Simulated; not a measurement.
# Collinear magnetic orders of CrBr2

Aim: find out whether CrBr2 carries moments, and which collinear order costs least.

Main program and level: unnamed code; PBE with U = 3.5 eV on Cr d; plane-wave spin-polarised DFT, collinear, PAW, self-consistent single point; PAW set soft_1.

## (1) The starting structure

The structure is monoclinic, space group C2/m (No. 12). Conventional cell: a = 7.489 Å, b = 3.662 Å, c = 6.507 Å, α = 90.00°, β = 96.41°, γ = 90.00°. Nearest to Cr lie 6 Br at 2.55 to 3.20 Å. Nearest to Br lie 3 Cr at 2.55 to 3.20 Å. Farther neighbours and most contacts between anions are not listed.

## (2) Start 1: ferro +

A self-consistent run from these starting moments shows which magnetic state they lead to.

All moments start parallel, the simplest order.

input.yaml

```yaml
crystal:
  lattice:
    - [3.744669, -1.831055, 0.0]
    - [3.744669, 1.831055, 0.0]
    - [-0.726847, 0.0, 6.465946]
  atoms:
    - { symbol: Cr, position: [0.0, 0.0, 0.0], spin: 3.0 }
    - { symbol: Br, position: [0.645774, 0.645774, 0.233228] }
    - { symbol: Br, position: [0.354226, 0.354226, 0.766772] }
magnetization:
  spin_polarized: true
kpoints:
  mp_grid: { grid: [8, 8, 4] }
hamiltonian:
  xc: pbe
  hubbard:
    sites: [{ species: Cr, l: d, u_eff: 3.5 }]
    projectors: ortho-atomic
  pseudopotentials: { kind: paw, paw: { folder: soft_1 } }
scf:
  occupations: { method: fermi_dirac, width: 0.05 }
checkpoint:
  write: ground.run
  compress: false
  write_wavefunctions: false
  write_every: 100000
```

Started as:

```bash
> dft run input.yaml --threads 4 --pin off --max-ram 8192MiB --backend cpu --events-out ev --progress --plain --runs-dir out
```

Numbers of over 12 decimals in the logs are rounded to 6 here.

The log of the run:

```text
Engine: dft, aarch64-unknown-linux-gnu
Pseudopotentials: kind: paw
Pseudopotential: Cr, paw, valence charge 14, recommended cutoff 420 eV (normal), soft_1/Cr.paw
Pseudopotential: Br, paw, valence charge 7, recommended cutoff 420 eV (normal), soft_1/Br.paw
Functional definition: PBE
  parameter kappa = 0.804
  parameter beta = 0.066725
  exchange = pbe_x(kappa = kappa, mu = beta*pi^2/3)
  correlation = pbe_c(beta = beta)
Crystal: 3 atoms, lattice volume = 88.670 Å³
Basis set: ecut = 420 eV, 1723 PW (Γ)
Bands: 20, of which v1, the nominal top of the filled ones, is band 14 counted from 1 (13 counted from 0)
Symmetry: 4 space group operations
Space group: C2/m (ITA 12), of the structure as read, at distance tolerance 4.5e-5 Å
Magnetic group: BNS 12.58 (UNI 65), of the structure as read, at distance tolerance 4.5e-5 Å
k-points: 78 of 256
Non-local potential: Cr, projectors of the file, l = 0: 3, l = 1: 2, l = 2: 3, l = 3: 1
Non-local potential: Br, projectors of the file, l = 0: 2, l = 1: 2, l = 2: 2
PAW form: soft (Blöchl's): semilocal exchange-correlation on the pseudo side does not see the compensation charge
PAW one-centre angular grid: Cr, 590 points (default); XC on 64 Gauss nodes
PAW one-centre angular grid: Br, 110 points (default); XC on 64 Gauss nodes
Initial density: superposition of atomic densities (chi_scale 0.1, normalization cell, long waves kept (reshape's long-wave potential 0.18 eV rms))
Starting moments: Σ|m| = 3 μB on 1 of 3 sites
Initial wavefunctions: pseudopotential atomic-orbital guess
Functional: x = pbe(κ = 0.804, μ = 0.219515), c = pbe(β = 0.066725)
SCF iter   1: F=—  HF=-8945.473329 eV  |F-HF|=—  |Δ(HF+E_count)|=         —  Δρ=7.58e-2 (↑7.58e-2 ↓2.11e-2)  dr2=1.12e1  dr2_m=1.13e0  M=4.000 μB ∫|m|=4.545 μB  β_m=1.00  ethr=3.10e-3  ⟨swp⟩=6.1  Hψ=14329  notcnv=0
preconditioner: auto → Resta (q_TF=auto, 2.251 Å⁻¹)  ε∞=4.9  [insulator: Δε(μ)=0.130 eV  Ē_g=8.942 eV  σ=0.050 eV  W_gap=0.57  n_scr=22 (ndim 8)  ℏωp=17.6 eV  f_vac=0.078  D(μ)=0.25/eV (n_scr^D=0)  ε∞_Penn≈4.9]
spin=Collinear: Resta preconditioning applied to the charge; magnetization (m = ρ↑ − ρ↓) channel mixes plain (no charge-response kernel on spin).
SCF iter   2: F=—  HF=-8944.279343 eV  |F-HF|=—  |Δ(HF+E_count)|=    1.19e0  Δρ=1.83e-2 (↑1.83e-2 ↓8.72e-3)  dr2=7.52e-1  dr2_m=5.97e-2  M=4.000 μB ∫|m|=4.501 μB  β_m=1.00  ethr=3.10e-3  ⟨swp⟩=3.0  Hψ=8149  notcnv=0  defer=152
SCF iter   3: F=—  HF=-8944.630269 eV  |F-HF|=—  |Δ(HF+E_count)|=   3.51e-1  Δρ=1.09e-2 (↑1.09e-2 ↓6.65e-3)  dr2=2.86e-1  dr2_m=5.73e-3  M=4.000 μB ∫|m|=4.482 μB  β_m=1.00  ethr=2.68e-3  ⟨swp⟩=2.0  Hψ=4228  notcnv=0  defer=152
SCF iter   4: F=—  HF=-8944.767291 eV  |F-HF|=—  |Δ(HF+E_count)|=   1.37e-1  Δρ=3.12e-3 (↑3.12e-3 ↓1.70e-3)  dr2=1.65e-2  dr2_m=1.20e-3  M=4.000 μB ∫|m|=4.471 μB  β_m=0.30  ethr=1.02e-3  ⟨swp⟩=2.2  Hψ=5811  notcnv=0  defer=152
Mixer restart at iter 4: flushing history
spin-set hold released at iteration 4 (site moments contracting): the magnetisation degrees of freedom join the quasi-Newton model from the next iteration; the mixer history was flushed
SCF iter   5: F=—  HF=-8944.865375 eV  |F-HF|=—  |Δ(HF+E_count)|=   9.81e-2  Δρ=2.84e-3 (↑2.84e-3 ↓1.35e-3)  dr2=1.60e-2  dr2_m=8.60e-4  M=4.000 μB ∫|m|=4.434 μB  β_m=0.65  ethr=5.89e-5  ⟨swp⟩=2.3  Hψ=5451  notcnv=0  defer=152
SCF iter   6: F=—  HF=-8944.990576 eV  |F-HF|=—  |Δ(HF+E_count)|=   1.25e-1  Δρ=3.71e-3 (↑3.71e-3 ↓1.29e-3)  dr2=1.41e-2  dr2_m=1.82e-3  M=4.000 μB ∫|m|=4.373 μB  β_m=0.59  ethr=5.71e-5  ⟨swp⟩=2.3  Hψ=5997  notcnv=0  defer=152
SCF iter   7: F=—  HF=-8944.989598 eV  |F-HF|=—  |Δ(HF+E_count)|=   9.79e-4  Δρ=9.43e-4 (↑9.43e-4 ↓4.69e-4)  dr2=6.06e-4  dr2_m=3.20e-4  M=4.000 μB ∫|m|=4.338 μB  β_m=0.79  ethr=5.05e-5  ⟨swp⟩=2.0  Hψ=6390  notcnv=0  defer=152
SCF iter   8: F=—  HF=-8944.990740 eV  |F-HF|=—  |Δ(HF+E_count)|=   1.14e-3  Δρ=2.66e-4 (↑2.66e-4 ↓1.54e-4)  dr2=4.50e-5  dr2_m=3.12e-5  M=4.000 μB ∫|m|=4.323 μB  β_m=0.90  ethr=2.16e-6  ⟨swp⟩=2.1  Hψ=4577  notcnv=0  defer=152
SCF iter   9: F=—  HF=-8944.990871 eV  |F-HF|=—  |Δ(HF+E_count)|=   1.31e-4  Δρ=6.25e-5 (↑6.25e-5 ↓1.95e-5)  dr2=2.74e-6  dr2_m=1.06e-6  M=4.000 μB ∫|m|=4.316 μB  β_m=0.95  ethr=1.61e-7  ⟨swp⟩=2.0  Hψ=5227  notcnv=0  defer=152
SCF iter  10: F=—  HF=-8944.990874 eV  |F-HF|=—  |Δ(HF+E_count)|=   3.28e-6  Δρ=8.35e-6 (↑8.35e-6 ↓5.62e-6)  dr2=2.45e-7  dr2_m=3.39e-9  M=4.000 μB ∫|m|=4.315 μB  β_m=0.97  ethr=9.77e-9  ⟨swp⟩=2.0  Hψ=4956  notcnv=0  defer=152
SCF iter  11: F=-8944.990874 eV  HF=-8944.990874 eV  |F-HF|=4.18e-8  |Δ(HF+E_count)|=   3.31e-7  Δρ=3.09e-6 (↑3.09e-6 ↓1.59e-6)  dr2=3.97e-8  dr2_m=1.40e-9  M=4.000 μB ∫|m|=4.315 μB  ethr=3.57e-10  ⟨swp⟩=2.4  Hψ=6089  notcnv=0
SCF 1 converged in 11 iterations: F = -8944.990874 eV  dr2 = 3.97e-8
  greatest PAW one-centre occupation: 1.000 electrons in one spin orbital (limit 2), on the Cr atom at site 0 (counted from 0), in its partial waves of l = 0
SCF converged after 11 iterations
Magnetization: 4.0000 μB (16.0000 up, 12.0000 down)
Absolute magnetization: 4.3130 μB (∫|ρ↑−ρ↓|, with the PAW one-centre terms)
Spin contamination: 0.0518 ħ² per cell (⟨S²⟩ above its minimum at these occupations)
Per-site moments (μB) at R_I (Å): [(3.590859, 1.049847), (-0.051011, 1.049847), (-0.051011, 1.049847)]
Free energy (F): -8944.990874 eV
Harris-Foulkes:  -8944.990874 eV  (|F-HF|=4.18e-8)
Internal energy: -8944.990874 eV  (E = F + TS)
E sigma→0 (E₀):  -8944.990874 eV
Fermi energy:    4.440448 eV
--- Per-component energies (eV) ---
  E_band       = -382.856032
  E_kinetic    = 561.809439
  E_local      = -3037.192271  (includes V_loc(G=0)·N_el)
  E_nonlocal   = 154.496795
  E_hartree    = 1297.645719
  E_xc         = -506.391552
  E_vxc        = -360.642896  (∫ρ·V_xc dr)
  E_hubbard    = 0.975147  (on-site DFT+U / exact-exchange correction)
  E_vhub       = -6.194923  (the Hubbard potential's part of the band-sum identity)
  E_paw        = -5852.998695  (= ΣΔE_a)
  E_vpaw       = -290.416284  (= ΣTr[D̂ρ^β])
  E_aug_tail   = 0.000859  (compensation charges beyond the density's cutoff)
  E_ewald      = -1563.336315
  E_smearing   = -0.000000  (= −TS)
  E_closure    = 0.000000  (closes the sum)
  Σ components = -8944.990874   (vs F -8944.990874, Δ=0.00e0)
Occupation matrices written to <dir>
```

It took 8 s on 4 threads of Arm Neoverse N1, shared host; peak memory 0.61 GiB.

In the SCF lines HF is the Harris–Foulkes energy and dr2 the Hartree energy of the density residual, in eV; the loop may stop once dr2 is under the threshold and the program's other checks hold. Hψ counts applications of the Hamiltonian.

Site moment by atom:

| atom | site moment (μB) |
| --- | --- |
| Cr1 | 3.59 |
| Br2 | -0.05 |
| Br3 | -0.05 |

The run ends ferromagnetic, with moments up to 3.59 μB.

## (3) Order 2, typed as antiferro q=(0,1/2,0) +−

Wavevectors q are in fractions of the reciprocal vectors of the first cell as typed.

Opposed moments come next; the k mesh has the same density, so that energies compare.

The shells start from the occupation matrices of the lowest run so far, in the hope that the orders share one orbital state.

The cell is doubled to 6 atoms to hold this order.

input.yaml

```yaml
crystal:
  lattice:
    - [3.744669, -1.831055, 0.0]
    - [7.489338, 3.66211, 0.0]
    - [-0.726847, 0.0, 6.465946]
  atoms:
    - { symbol: Cr, position: [0.0, 0.0, 0.0], spin: 3.0 }
    - { symbol: Cr, position: [0.0, 0.5, 0.0], spin: -3.0 }
    - { symbol: Br, position: [0.645774, 0.322887, 0.233228] }
    - { symbol: Br, position: [0.645774, 0.822887, 0.233228] }
    - { symbol: Br, position: [0.354226, 0.177113, 0.766772] }
    - { symbol: Br, position: [0.354226, 0.677113, 0.766772] }
magnetization:
  spin_polarized: true
kpoints:
  mp_grid: { grid: [8, 4, 4] }
hamiltonian:
  xc: pbe
  hubbard:
    occupation_matrices:
      a0_more:
        matrix:
          - [0.9935, 0.0012, 0.0, 0.0, 0.0]
          - [0.0012, 0.9879, 0.0, -0.0045, 0.0]
          - [0.0, 0.0, 0.5259, 0.0, 0.2852]
          - [0.0, -0.0045, 0.0, 0.9906, 0.0]
          - [0.0, 0.0, 0.2852, 0.0, 0.8213]
      a0_less:
        matrix:
          - [0.0329, -0.006, 0.0, 0.0034, 0.0]
          - [-0.006, 0.0443, 0.0, 0.0108, 0.0]
          - [0.0, 0.0, 0.1385, 0.0, -0.0674]
          - [0.0034, 0.0108, 0.0, 0.0476, 0.0]
          - [0.0, 0.0, -0.0674, 0.0, 0.0719]
    sites:
      - { site: 0, l: d, u_eff: 3.5, starting_ns: [{ spin: up, occupation_matrix: a0_more }, { spin: down, occupation_matrix: a0_less }] }
      - { site: 1, l: d, u_eff: 3.5, starting_ns: [{ spin: up, occupation_matrix: a0_less }, { spin: down, occupation_matrix: a0_more }] }
    projectors: ortho-atomic
  pseudopotentials: { kind: paw, paw: { folder: soft_1 } }
scf:
  occupations: { method: fermi_dirac, width: 0.05 }
  lower_state_search: "off"
checkpoint:
  write: ground.run
  compress: false
  write_wavefunctions: false
  write_every: 100000
output:
  write_density: true
  write_potential: true
  elf: true
  volumetric_format: npy
```

The log of the run:

```text
[...]
Crystal: 6 atoms, lattice volume = 177.340 Å³
Basis set: ecut = 420 eV, 3447 PW (Γ)
Bands: 38, of which v1, the nominal top of the filled ones, is band 28 counted from 1 (27 counted from 0)
Symmetry: 2 space group operations
[...]
k-points: 68 of 128
[...]
Starting moments: Σ|m| = 6 μB on 2 of 6 sites
Starting magnetic order: antiferromagnet; a translation exchanges its spin sublattices: spin-degenerate at every k-point
[...]
SCF iter   1: F=—  HF=-17891.249117 eV  |F-HF|=—  |Δ(HF+E_count)|=         —  Δρ=4.80e-2 (↑4.80e-2 ↓4.80e-2)  dr2=1.55e1  dr2_m=1.85e0  M=0.000 μB ∫|m|=8.614 μB  β_m=1.00  ethr=3.10e-3  ⟨swp⟩=6.9  Hψ=10583  notcnv=0  defer=2
[...]
SCF iter  11: F=-17889.985594 eV  HF=-17889.985594 eV  |F-HF|=2.62e-9  |Δ(HF+E_count)|=   6.04e-7  Δρ=3.64e-6 (↑3.64e-6 ↓3.64e-6)  dr2=6.51e-8  dr2_m=5.66e-9  M=0.000 μB ∫|m|=8.541 μB  ethr=1.79e-10  ⟨swp⟩=11.3  Hψ=9938  notcnv=0
SCF 1 converged in 11 iterations: F = -17889.985594 eV  dr2 = 6.51e-8
[...]
SCF converged after 11 iterations
Magnetization: 0.0000 μB (28.0000 up, 28.0000 down)
Absolute magnetization: 8.5361 μB (∫|ρ↑−ρ↓|, with the PAW one-centre terms)
[...]
Per-site moments (μB) at R_I (Å): [(3.577502, 1.049847), (-3.577502, 1.049847), (-0.00913374, 1.049847), (0.00913374, 1.049847), (0.00913374, 1.049847), (-0.00913374, 1.049847)]
Free energy (F): -17889.985594 eV
[...]
Internal energy: -17889.985594 eV  (E = F + TS)
E sigma→0 (E₀):  -17889.985594 eV
Fermi energy:    4.347155 eV
[...]
--- Specified on-site occupations, and those of the state reported ---
  electrons in the specified blocks: 9.3088 specified, 9.3168 found
  site 1 (l=d) ↓: largest change of an orbital's occupation 0.0034; electrons 4.3192 specified, 4.3171 found; spectral distance 0.0011
  site 0 (l=d) ↑: largest change of an orbital's occupation 0.0034; electrons 4.3192 specified, 4.3171 found; spectral distance 0.0011
[...]
--- Band table (eV; the first three rows and the last of 136) ---
  k-point 0 ↑: bands = [... 24 lower, 2.3661, 2.4496, 2.5429, 3.2933, 5.7833, 7.1405, 8.0041, 8.0228, ... 6 higher]
  k-point 1 ↑: bands = [... 24 lower, 2.3192, 2.3454, 2.5262, 3.2872, 5.8159, 7.4661, 8.0320, 8.0946, ... 6 higher]
  k-point 2 ↑: bands = [... 24 lower, 2.2879, 2.3146, 2.4934, 3.2781, 5.8401, 7.6664, 8.0565, 8.1692, ... 6 higher]
  k-point 67 ↓: bands = [... 24 lower, 2.0036, 2.1434, 2.2693, 3.3271, 5.5509, 7.8216, 8.1176, 8.3814, ... 6 higher]
Occupation matrices written to <dir>
```

Elapsed: 15 s, on 4 threads; peak memory 1.1 GiB.

Site moment by atom:

| atom | site moment (μB) |
| --- | --- |
| Cr1 | 3.58 |
| Cr2 | -3.58 |
| Br3 | -0.01 |
| Br4 | 0.01 |
| Br5 | 0.01 |
| Br6 | -0.01 |

The run ends antiferromagnetic, with moments up to 3.58 μB, 0.641 meV an atom below the first run in free energy.

## (4) Run 3 (antiferro q=(1/2,1/2,0) +−)

The density is converged from the given moments; the state reached depends on that start.

The shells start from the occupation matrices of the lowest run so far, in the hope that the orders share one orbital state.

The cell is doubled to 6 atoms to hold this order.

This run holds the same structure in another cell (a 4.168 → 8.337 Å, b 8.337 → 7.489 Å, α 95.8 → 96.4°, γ 52.1 → 26.1°).

input.yaml

```yaml
crystal:
  lattice:
    - [7.489338, -3.66211, 0.0]
    - [7.489338, 0.0, 0.0]
    - [-0.726847, 0.0, 6.465946]
  atoms:
    - { symbol: Cr, position: [0.0, 0.0, 0.0], spin: 3.0 }
    - { symbol: Cr, position: [0.5, 0.0, 0.0], spin: -3.0 }
    - { symbol: Br, position: [0.0, 0.645774, 0.233228] }
    - { symbol: Br, position: [0.5, 0.645774, 0.233228] }
    - { symbol: Br, position: [0.0, 0.354226, 0.766772] }
    - { symbol: Br, position: [0.5, 0.354226, 0.766772] }
magnetization:
  spin_polarized: true
kpoints:
  mp_grid: { grid: [4, 8, 4] }
hamiltonian:
  xc: pbe
  hubbard:
    occupation_matrices:
      a0_more:
        matrix:
          - [0.993, 0.0014, 0.0, -0.0001, 0.0]
          - [0.0014, 0.9872, -0.002, -0.0043, 0.0013]
          - [0.0, -0.002, 0.5262, -0.0008, 0.2859]
          - [-0.0001, -0.0043, -0.0008, 0.9906, 0.0006]
          - [0.0, 0.0013, 0.2859, 0.0006, 0.8201]
      a0_less:
        matrix:
          - [0.0344, -0.0057, -0.0001, 0.0026, -0.0001]
          - [-0.0057, 0.0473, -0.0007, 0.0109, -0.0004]
          - [-0.0001, -0.0007, 0.14, -0.0003, -0.0679]
          - [0.0026, 0.0109, -0.0003, 0.0473, -0.0003]
          - [-0.0001, -0.0004, -0.0679, -0.0003, 0.0724]
    sites:
      - { site: 0, l: d, u_eff: 3.5, starting_ns: [{ spin: up, occupation_matrix: a0_more }, { spin: down, occupation_matrix: a0_less }] }
      - { site: 1, l: d, u_eff: 3.5, starting_ns: [{ spin: up, occupation_matrix: a0_less }, { spin: down, occupation_matrix: a0_more }] }
    projectors: ortho-atomic
  pseudopotentials: { kind: paw, paw: { folder: soft_1 } }
scf:
  occupations: { method: fermi_dirac, width: 0.05 }
  lower_state_search: "off"
checkpoint:
  write: ground.run
  compress: false
  write_wavefunctions: false
  write_every: 100000
```

The log of the run:

```text
[...]
Free energy (F): -17889.992848 eV
[...]
Internal energy: -17889.992848 eV  (E = F + TS)
E sigma→0 (E₀):  -17889.992848 eV
Fermi energy:    4.322715 eV
[...]
--- Specified on-site occupations, and those of the state reported ---
  electrons in the specified blocks: 9.3170 specified, 9.3125 found
[...]
Occupation matrices written to <dir>
[key lines of the parts left out:]
SCF converged after 12 iterations
Magnetization: 0.0000 μB (28.0000 up, 28.0000 down)
```

It took 14 s on 4 threads; peak memory 1.1 GiB; 55 s of CPU time.

Site moment by atom:

```
atom  site moment (μB)
 Cr1              3.59
 Cr2             -3.59
 Br3              0.07
 Br4             -0.07
 Br5              0.07
 Br6             -0.07
```

The run ends antiferromagnetic, with moments up to 3.59 μB, 1.85 meV an atom below the first run in free energy.

[end of part 1 of 2]

[Logs and program files are shortened in this print: banners, set-up blocks, solver, clock and traceback lines can be left out without a mark of their own.]

[Logs are printed without paths, hosts, clocks, repeated set-up lines and the standing remarks that a program may print on its own settings, such as how far it seeks lower states.]

[Hosts, paths, dates, database ids (printed as entryN), source tags and the programs' standing remarks are cut or masked in the printed files.]

[Where a cell is said to come from a database of computed structures, the database is the Materials Project.]
